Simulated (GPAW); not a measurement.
## Cost against accuracy in the optics of CuI (Marshite)

Settings are changed, step by step, from a base run on CuI (Marshite). The cell comes from an older database entry, whose edges can differ from later determinations, mostly by under a per cent.

Main program and level: GPAW 26.7.0; DFT, LDA, plane-wave PAW (GPAW data sets), scalar-relativistic, RPA, optical limit.

Most raw output is cut from this account.

The database entry behind the starting cell differs from later determinations by our own check (about 0.15 % long (mineral sample)), so it need not match the best structure at ambient conditions.

## 1. Starting point

The structure is cubic, space group F-43m (No. 216). Conventional cell: a = 6.063 Å, b = 6.063 Å, c = 6.063 Å, α = 90.00°, β = 90.00°, γ = 90.00°. Nearest to I lie 4 Cu at 2.63 Å. Nearest to Cu lie 4 I at 2.63 Å. Farther neighbours and most contacts between anions are not listed.

## 2. Ground state

The self-consistent density comes first; it also tells whether there is a gap, which decides the occupations and the need for a Drude term.

This step: DFT, LDA, plane-wave PAW (GPAW data sets), scalar-relativistic, ground state (GPAW 26.7.0).

The input, gs.py:

```python
from ase import Atoms
from ase.dft.bandgap import bandgap
from gpaw import GPAW, PW, FermiDirac

atoms = Atoms(['I', 'Cu'],
              cell=[[0.000000000000, 3.031500000000, 3.031500000000],
                    [3.031500000000, 0.000000000000, 3.031500000000],
                    [3.031500000000, 3.031500000000, 0.000000000000]],
              scaled_positions=[[0.000000000000, 0.000000000000, 0.000000000000],
                                [0.750000000000, 0.750000000000, 0.750000000000]],
              pbc=[True, True, True])
atoms.calc = GPAW(mode=PW(450), xc='LDA', kpts={'size': (6, 6, 6), 'gamma': True},
                  occupations=FermiDirac(0.05), maxiter=150, txt='gs.txt')
print('energy (eV)', atoms.get_potential_energy())
print('Fermi level (eV)', atoms.calc.get_fermi_level())
print('valence electrons', atoms.calc.get_number_of_electrons())
print('gap (eV)', bandgap(atoms.calc, output=None)[0])
print('direct gap (eV)', bandgap(atoms.calc, direct=True, output=None)[0])
atoms.calc.write('gs.gpw')
```

On the command line:

```sh
OMP_NUM_THREADS=1 python gs.py
```

Run time: 6 s. Hardware: 1 thread of Arm Neoverse V1, shared host; peak memory 0.13 GiB.

Read-outs, printed or worked out from the files:

| Quantity | Value |
| --- | --- |
| energy | -6.772 eV |
| Fermi energy | 4.597 eV |
| gap on the k-mesh | 0.9544 eV |
| direct gap on the mesh | 0.9544 eV |
| electrons | 18 |

There is a gap, 0.95 eV on this mesh (points off the mesh can give less), so no carriers' term is needed.

## 3. Bands for the response

At the fixed density, many empty bands are solved on the mesh of the response, since the spectrum sums over them.

This step: DFT, LDA, plane-wave PAW (GPAW data sets), scalar-relativistic, bands at fixed density (GPAW 26.7.0).

The input, nscf.py:

```python
from ase.dft.bandgap import bandgap
from gpaw import GPAW, FermiDirac

calc = GPAW('gs.gpw').fixed_density(kpts={'size': (16, 16, 16), 'gamma': True}, nbands=43, convergence={'bands': 37},
                                    occupations=FermiDirac(0.001), txt='nscf.txt')
print('gap (eV)', bandgap(calc, output=None)[0])
print('direct gap (eV)', bandgap(calc, direct=True, output=None)[0])
print('top band over the Fermi level (eV)', min(calc.get_eigenvalues(kpt=k)[36] for k in range(len(calc.get_ibz_k_points()))) - calc.get_fermi_level())
calc.write('full.gpw', mode='all')
```

On the command line:

```sh
OMP_NUM_THREADS=1 python nscf.py
```

The job ended after 4.2 min (1 thread; peak memory 0.3 GiB).

## 4. Dielectric function, RPA

Local fields let the induced charge screen the field inside the cell, which as a rule lowers ε, most along directions where the density is uneven.

This step: DFT, LDA, plane-wave PAW (GPAW data sets), scalar-relativistic, RPA, optical limit (GPAW 26.7.0).

The input, df.py:

```python
from gpaw.response.df import DielectricFunction

df = DielectricFunction('full.gpw', frequencies={'type': 'nonlinear', 'domega0': 0.03, 'omega2': 8},
                        ecut=50,
                        eta=0.1,
                        nbands=37,
                        txt='df.txt')
for direction in ['x']:
    df.get_dielectric_function(xc='RPA', direction=direction, filename=f'df_{direction}.csv')
```

On the command line:

```sh
OMP_NUM_THREADS=1 python df.py
```

Wall time 23 s (1 thread); peak memory 0.3 GiB.

Numbers from this step:

* electronic dielectric constant ε∞, mean over x, y and z (by symmetry where fewer were run): 6.409

The Im ε, E ∥ x has structure finer than the step of the table below, so its rows give means over 0.5 eV, whole bins alone (the curve runs from 0 to 19.9 eV). Peaks (eV: height): 2.98: 4.86, 4.29: 8.63, 6.99: 8.49.

Sum at mesh points, not converged in k; values under the direct gap are tails of Lorentzian lines. Im ε, E ∥ x against photon energy; means over each step:

```tsv
photon energy (eV)	Im ε, E ∥ x
0.5	0.0765
1.0	0.525
1.5	1.16
2.0	1.57
2.5	2.70
3.0	4.21
3.5	3.68
4.0	5.10
4.5	6.98
5.0	4.34
5.5	4.09
6.0	6.09
6.5	6.24
7.0	7.59
7.5	5.00
8.0	2.96
8.5	2.64
9.0	2.86
9.5	3.08
10.0	2.59
10.5	1.88
11.0	1.41
11.5	1.18
12.0	1.13
12.5	1.05
13.0	0.991
13.5	0.836
14.0	0.780
14.5	0.688
15.0	0.687
15.5	0.648
16.0	0.574
16.5	0.539
17.0	0.520
17.5	0.578
18.0	0.537
18.5	0.474
19.0	0.377
19.5	0.353
```

## 5. Scissors of 0.5 eV

A scissors shift moves all empty bands up rigidly, as a cheap stand-in for the quasiparticle correction.

df.py, as its differences from that of step 4:

```diff
@@ -6,2 +6,3 @@
                         nbands=37,
+                        eshift=0.5,
                         txt='df.txt')
```

On the command line:

```sh
OMP_NUM_THREADS=1 python df.py
```

Wall time 23 s (1 thread); peak memory 0.3 GiB.

Read-outs, printed or worked out from the files:

* electronic dielectric constant ε∞, mean over x, y and z (by symmetry where fewer were run): 5.827
* main peak of Im epsilon, first axis: 4.812 eV

The Im ε has structure finer than the step of the table below, so its rows give means over 0.5 eV, whole bins alone (the curve runs from 0 to 19.9 eV). Peaks (eV: height): base run 2.98: 4.86, 4.29: 8.63, 6.99: 8.49; scissors of 0.5 eV 3.47: 4.83, 4.79: 8.64, 7.44: 8.51.

The runs together. The Im ε by photon energy; means over each step:

```tsv
photon energy (eV)	base run	scissors of 0.5 eV
0.5	0.0765	0.0314
1.0	0.525	0.0953
1.5	1.16	0.538
2.0	1.57	1.17
2.5	2.70	1.58
3.0	4.21	2.71
3.5	3.68	4.22
4.0	5.10	3.68
4.5	6.98	5.11
5.0	4.34	6.99
5.5	4.09	4.34
6.0	6.09	4.10
6.5	6.24	6.10
7.0	7.59	6.25
7.5	5.00	7.61
8.0	2.96	5.02
8.5	2.64	2.97
9.0	2.86	2.66
9.5	3.08	2.87
10.0	2.59	3.09
10.5	1.88	2.61
11.0	1.41	1.89
11.5	1.18	1.42
12.0	1.13	1.19
12.5	1.05	1.14
13.0	0.991	1.06
13.5	0.836	0.998
14.0	0.780	0.843
14.5	0.688	0.785
15.0	0.687	0.693
15.5	0.648	0.691
16.0	0.574	0.652
16.5	0.539	0.579
17.0	0.520	0.542
17.5	0.578	0.525
18.0	0.537	0.582
18.5	0.474	0.542
19.0	0.377	0.478
19.5	0.353	0.381
```

ε∞ goes from 6.41 to 5.83, at about the same cost with the bands' step included (this step alone took 23 s, against 23 s).

## 6. ALDA kernel

ALDA on top of RPA lets exchange and correlation respond too.

This step: DFT, LDA, plane-wave PAW (GPAW data sets), scalar-relativistic, linear-response TDDFT with the ALDA kernel, optical limit (GPAW 26.7.0).

The input, df.py:

```python
from gpaw.response.df import DielectricFunction

df = DielectricFunction('full.gpw', frequencies={'type': 'nonlinear', 'domega0': 0.03, 'omega2': 8},
                        ecut=50,
                        eta=0.1,
                        nbands=37,
                        txt='df.txt')
for direction in ['x']:
    df.get_dielectric_function(xc='ALDA', direction=direction, filename=f'df_{direction}.csv')
```

On the command line:

```sh
OMP_NUM_THREADS=1 python df.py
```

Run time: 24 s. Hardware: 1 thread; peak memory 0.59 GiB.

Numbers from this step:

| Quantity | Value |
| --- | --- |
| electronic dielectric constant ε∞, mean over x, y and z (by symmetry where fewer were run) | 6.665 |

The Im ε has structure finer than the step of the table below, so its rows give means over 1 eV, whole bins alone (the curve runs from 0 to 19.9 eV). Peaks (eV: height): base run 3.0: 4.86, 4.3: 8.63, 7.0: 8.49; ALDA kernel 3.0: 5.12, 4.3: 8.95, 6.9: 9.17.

The runs together. Table of Im ε by photon energy; means over each step:

```tsv
photon energy (eV)	base run	ALDA kernel
1	0.573	0.593
2	1.65	1.75
3	3.84	4.05
4	5.48	5.69
5	4.54	4.68
6	5.63	6.50
7	6.90	7.30
8	3.22	3.14
9	2.82	2.96
10	2.58	2.53
11	1.45	1.40
12	1.11	1.10
13	0.974	0.960
14	0.765	0.768
15	0.681	0.697
16	0.576	0.567
17	0.534	0.539
18	0.548	0.530
19	0.386	0.373
```

ε∞ goes from 6.41 to 6.66, at about the same cost with the bands' step included (this step alone took 24 s, against 23 s).

## 7. Broadening, 0.02 eV

Only the lines' width or shape changes, not the transitions.

This step: DFT, LDA, plane-wave PAW (GPAW data sets), scalar-relativistic, RPA, optical limit (GPAW 26.7.0).

The input, df.py:

```python
from gpaw.response.df import DielectricFunction

df = DielectricFunction('full.gpw', frequencies={'type': 'nonlinear', 'domega0': 0.03, 'omega2': 8},
                        ecut=50,
                        eta=0.02,
                        nbands=37,
                        txt='df.txt')
for direction in ['x']:
    df.get_dielectric_function(xc='RPA', direction=direction, filename=f'df_{direction}.csv')
```

On the command line:

```sh
OMP_NUM_THREADS=1 python df.py
```

Elapsed: 23 s, on 1 thread; peak memory 0.3 GiB.

This step gave:

```
electronic dielectric constant ε∞, mean over x, y and z (by symmetry where fewer were run) : 6.414
```

The Im ε has structure finer than the step of the table below, so its rows give means over 0.5 eV, whole bins alone (the curve runs from 0 to 19.9 eV). Peaks (eV: height): base run 2.98: 4.86, 4.29: 8.63, 6.99: 8.49; broadening, 0.02 eV 2.98: 6.88, 4.29: 12.3, 4.47: 10.1, 5.97: 7.57, 6.33: 7.13, 6.99: 10.4, 7.44: 7.17.

The runs together. Table of Im ε by photon energy; means over each step:

```tsv
photon energy (eV)	base run	broadening, 0.02 eV
0.5	0.0765	0.0159
1.0	0.525	0.438
1.5	1.16	1.15
2.0	1.57	1.46
2.5	2.70	2.80
3.0	4.21	4.47
3.5	3.68	3.56
4.0	5.10	4.99
4.5	6.98	7.73
5.0	4.34	4.27
5.5	4.09	3.77
6.0	6.09	6.45
6.5	6.24	6.28
7.0	7.59	8.21
7.5	5.00	5.11
8.0	2.96	2.74
8.5	2.64	2.52
9.0	2.86	2.89
9.5	3.08	3.20
10.0	2.59	2.61
10.5	1.88	1.86
11.0	1.41	1.36
11.5	1.18	1.14
12.0	1.13	1.13
12.5	1.05	1.03
13.0	0.991	1.00
13.5	0.836	0.813
14.0	0.780	0.775
14.5	0.688	0.659
15.0	0.687	0.682
15.5	0.648	0.646
16.0	0.574	0.565
16.5	0.539	0.528
17.0	0.520	0.504
17.5	0.578	0.594
18.0	0.537	0.532
18.5	0.474	0.478
19.0	0.377	0.363
19.5	0.353	0.343
```

ε∞ stays at 6.41, at about the same cost with the bands' step included (this step alone took 23 s, against 23 s).

## 8. Cost and result

Times include the step that made the bands; memory is that of the last step alone.

Times are for 1 thread of Arm Neoverse V1, shared host. The runs compared:

```tsv
no.	run	electronic dielectric constant ε∞, mean over x, y and z (by symmetry where fewer were run)	time	memory (GiB)
1	dielectric function, RPA	6.409	4.6 min	0.3
2	scissors of 0.5 eV	5.827	4.5 min	0.3
3	ALDA kernel	6.665	4.6 min	0.59
4	broadening, 0.02 eV	6.414	4.5 min	0.3
```

## 9. Outcome

```yaml
electronic_dielectric_constant_eps_infinity_mean_over_x_y_and_z_by_symmetry_where_fewer_were_run_rpa: 6.41
```

ε∞ moves most in “scissors of 0.5 eV” (-9 %) and “ALDA kernel” (+4 %). It changes by under 1 % in “broadening, 0.02 eV”. On the mesh the gap is 0.95 eV and the least direct gap 0.95 eV. Across the runs of step 8 the electronic dielectric constant ε∞, mean over x, y and z (by symmetry where fewer were run) runs from 5.83 (scissors of 0.5 eV) to 6.66 (ALDA kernel). In the base spectrum excitons and phonon-assisted transitions are missing; LDA gaps are as a rule too small, which pulls the onset down and ε∞ up. Spin-orbit coupling is left out although heavy atoms are present. In this version of GPAW the matrix elements of the optical limit are incomplete, which can lower ε − 1 by up to a tenth where first-row anions or d states rule, and shift it by more in d metals. In the base run the sum runs over mesh points 0.11 Å⁻¹ apart with no interpolation, so peaks are partly noise of the mesh; over so small a direct gap single mesh points weigh heavily, so ε∞, n and their changes from run to run can be far off.

[Machine, clock and banner lines and Python warnings are left out of the logs.]

[Logs are printed without paths, hosts, clocks, repeated set-up lines and the standing remarks that a program may print on its own settings, such as how far it seeks lower states.]

[Hosts, paths, dates, database ids (printed as entryN), source tags and the programs' standing remarks are cut or masked in the printed files.]
